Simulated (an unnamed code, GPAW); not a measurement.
# Cost against accuracy in the optics of CaP2 (model structure), part 2 of 2

Settings are changed, step by step, from a base run on CaP2 (model structure). The structure is a model built here, which may or may not match a known phase. It was built so: All N replaced by P and Sr replaced by Ca in the I4/mmm structure of SrN2. The cell is first relaxed with the unnamed code.

GPAW 26.7.0; DFT, PBE, plane-wave PAW (GPAW data sets), scalar-relativistic, RPA, optical limit.

So far. Step 3 (Ground state): There are states at the Fermi level within the smearing, so the occupations stay smeared and the carriers get a Drude term. Step 6 (ALDA kernel): The centre of weight of the strongest loss peak goes from 17.6 to 17.4 eV.

## (8) One more variant

In this try the input is made faulty on purpose, to show what that does.

The input, df.py:

```python
from gpaw.response.df import DielectricFunction

df = DielectricFunction('full.gpw', frequencies={'type': 'nonlinear', 'domega0': 0.03, 'omega2': 8},
                        ecut=1,
                        eta=0.1,
                        nbands=43,
                        rate=0.03,
                        txt='df.txt')
for direction in ['x']:
    df.get_dielectric_function(xc='RPA', direction=direction, filename=f'df_{direction}.csv')
```

Started as:

```
> OMP_NUM_THREADS=1 python df.py
```

Numbers of over 12 decimals in the logs are rounded to 6 here.

The program printed:

```text
Using integrator: PointIntegrator
NonLinearFrequencyDescriptor(from 0.000 to 69.002 eV, 504 points)
Nonperiodic BCs:  [False False False]
Using integrator: PointIntegrator
NonLinearFrequencyDescriptor(from 0.000 to 69.002 eV, 504 points)
Nonperiodic BCs:  [False False False]
Using integrator: PointIntegrator

Calculating chi0 body with:
    Ground state adapter containing:
    Number of spins: 1
    Number of kpoints: 2744
    Number of irreducible kpoints: 244
    Number of completely occupied states: 9
    Number of partially occupied states: 11

    Linear response parametrization:
    q_c: [0.0, 0.0, 0.0]
    Number of frequency points: 504
    Planewave cutoff: 1.0
    Number of bands: 43
    Number of planewaves: 1
    Broadening (eta): 0.1

Integrating chi0 body.

Symmetries of q_c:
    Direct symmetries (Uq -> q): 16
    Indirect symmetries (TUq -> q): 0
In total 16 allowed symmetries.

244 groups of equivalent kpoints. 91.107872% reduction.

Integral kind: spectral function

Calculating chi0 optical extensions with:
    Ground state adapter containing:
    Number of spins: 1
    Number of kpoints: 2744
    Number of irreducible kpoints: 244
    Number of completely occupied states: 9
    Number of partially occupied states: 11

    Linear response parametrization:
    Number of frequency points: 504
    Planewave cutoff: 1.0
    Number of bands: 43
    Number of planewaves: 1
    Broadening (eta): 0.1
Integrating chi0 head and wings.

Symmetries of q_c:
    Direct symmetries (Uq -> q): 16
    Indirect symmetries (TUq -> q): 0
In total 16 allowed symmetries.

244 groups of equivalent kpoints. 91.107872% reduction.

Integral kind: spectral function wings

Calculating drude chi0 with:
    Number of frequency points:504
    Plasma frequency decay rate: 0.03 eV

    Ground state adapter containing:
    Number of spins: 1
    Number of kpoints: 2744
    Number of irreducible kpoints: 244
    Number of completely occupied states: 9
    Number of partially occupied states: 11

Symmetries of q_c:
    Direct symmetries (Uq -> q): 16
    Indirect symmetries (TUq -> q): 0
In total 16 allowed symmetries.

244 groups of equivalent kpoints. 91.107872% reduction.

Integral kind: intraband
Plasma frequency:
[[3.9 +0.j 0.  -0.j 0.  +0.j]
 [0.  -0.j 3.9 +0.j 0.  +0.j]
 [0.  +0.j 0.  +0.j 6.93-0.j]]
```

The run finished. A setting was moved off its sound value on purpose, so it serves as a test and not as the result.

The fault put into the input: a local-field cutoff so low that hardly any G vector is left.

The base run's input doesn't have this fault.

The centre of weight of the strongest loss peak goes from 17.6 to 16.0 eV.

The runs together. Im ε against photon energy; read off at these points:

```tsv
photon energy (eV)	sound run	this run
1.0	10.2	10.8
2.0	2.04	2.25
3.0	3.76	4.53
3.6	6.89	8.93
4.0	5.50	6.85
5.0	4.10	5.20
6.0	4.18	5.67
6.5	5.44	7.05
7.0	4.81	6.10
8.0	3.21	4.26
9.0	3.06	2.81
10.0	1.98	2.12
11.0	1.74	1.89
12.0	1.34	1.29
13.0	1.29	0.902
14.0	1.10	0.564
15.0	0.991	0.280
16.0	0.598	0.241
17.0	0.553	0.193
18.0	0.431	0.134
19.0	0.355	0.0901
20.0	0.224	0.0648
21.0	0.180	0.0617
22.0	0.192	0.0968
23.0	0.249	0.191
24.0	0.277	0.325
25.0	0.281	0.590
```

## (9) Carrier damping, 0.4 eV

The Drude term's damping is changed.

The input, df.py:

```python
from gpaw.response.df import DielectricFunction

df = DielectricFunction('full.gpw', frequencies={'type': 'nonlinear', 'domega0': 0.03, 'omega2': 8},
                        ecut=30,
                        eta=0.1,
                        nbands=43,
                        rate=0.4,
                        txt='df.txt')
for direction in ['x']:
    df.get_dielectric_function(xc='RPA', direction=direction, filename=f'df_{direction}.csv')
```

Started as:

```
> OMP_NUM_THREADS=1 python df.py
```

The program printed:

```text
Using integrator: PointIntegrator
NonLinearFrequencyDescriptor(from 0.000 to 69.002 eV, 504 points)
Nonperiodic BCs:  [False False False]
Using integrator: PointIntegrator
NonLinearFrequencyDescriptor(from 0.000 to 69.002 eV, 504 points)
Nonperiodic BCs:  [False False False]
Using integrator: PointIntegrator

Calculating chi0 body with:
    Ground state adapter containing:
    Number of spins: 1
    Number of kpoints: 2744
    Number of irreducible kpoints: 244
    Number of completely occupied states: 9
    Number of partially occupied states: 11

[...]
Integral kind: spectral function wings

Calculating drude chi0 with:
    Number of frequency points:504
    Plasma frequency decay rate: 0.4 eV

    Ground state adapter containing:
    Number of spins: 1
    Number of kpoints: 2744
    Number of irreducible kpoints: 244
    Number of completely occupied states: 9
    Number of partially occupied states: 11

Symmetries of q_c:
    Direct symmetries (Uq -> q): 16
    Indirect symmetries (TUq -> q): 0
In total 16 allowed symmetries.

244 groups of equivalent kpoints. 91.107872% reduction.

Integral kind: intraband
Plasma frequency:
[[3.9 +0.j 0.  -0.j 0.  +0.j]
 [0.  -0.j 3.9 +0.j 0.  +0.j]
 [0.  +0.j 0.  +0.j 6.93-0.j]]
```

Read-outs, printed or worked out from the files:

* centre of weight of the strongest loss peak in the window: 17.65 eV

The runs together. Im ε against photon energy; read off at these points:

```tsv
photon energy (eV)	base run	carrier damping, 0.4 eV
1.0	10.2	-
2.0	2.04	3.34
3.0	3.76	4.16
3.6	6.89	7.13
4.0	5.50	5.67
5.0	4.10	4.18
6.0	4.18	4.23
6.5	5.44	5.48
7.0	4.81	4.85
8.0	3.21	3.23
9.0	3.06	3.07
10.0	1.98	1.99
11.0	1.74	1.74
12.0	1.34	1.35
13.0	1.29	1.29
14.0	1.10	1.11
15.0	0.991	0.994
16.0	0.598	0.601
17.0	0.553	0.556
18.0	0.431	0.433
19.0	0.355	0.357
20.0	0.224	0.225
21.0	0.180	0.181
22.0	0.192	0.193
23.0	0.249	0.250
24.0	0.277	0.278
25.0	0.281	0.282
```

The centre of weight of the strongest loss peak hardly moves (17.65 to 17.65 eV).

## (10) Results

* centre of weight of the strongest loss peak in the window, first axis: 17.6 eV

**Reading.** The centre of weight of the loss peak, missteps apart, moves most in “ALDA kernel” (-2 %). It changes by under 1 % in “carrier damping, 0.4 eV”. The carriers' damping of 0.03 eV is typed, not computed; it shapes the response at the lowest energies. The curves end at 25 eV, about where the summed bands run out. GPAW's carrier term has the form −ωp²/(ω + i·rate)², which damps like twice the rate and fails at low energy, so the curves leave the lowest energies out. In the base run the sum runs over mesh points 0.16 Å⁻¹ apart with no interpolation, so peaks are partly noise of the mesh, and the Drude plasma energy, a sum over the Fermi surface, isn't converged.

[Machine, clock and banner lines and Python warnings are left out of the logs.]

[Logs are printed without paths, hosts, clocks, repeated set-up lines and the standing remarks that a program may print on its own settings, such as how far it seeks lower states.]

[Hosts, paths, dates, database ids (printed as entryN), source tags and the programs' standing remarks are cut or masked in the printed files.]
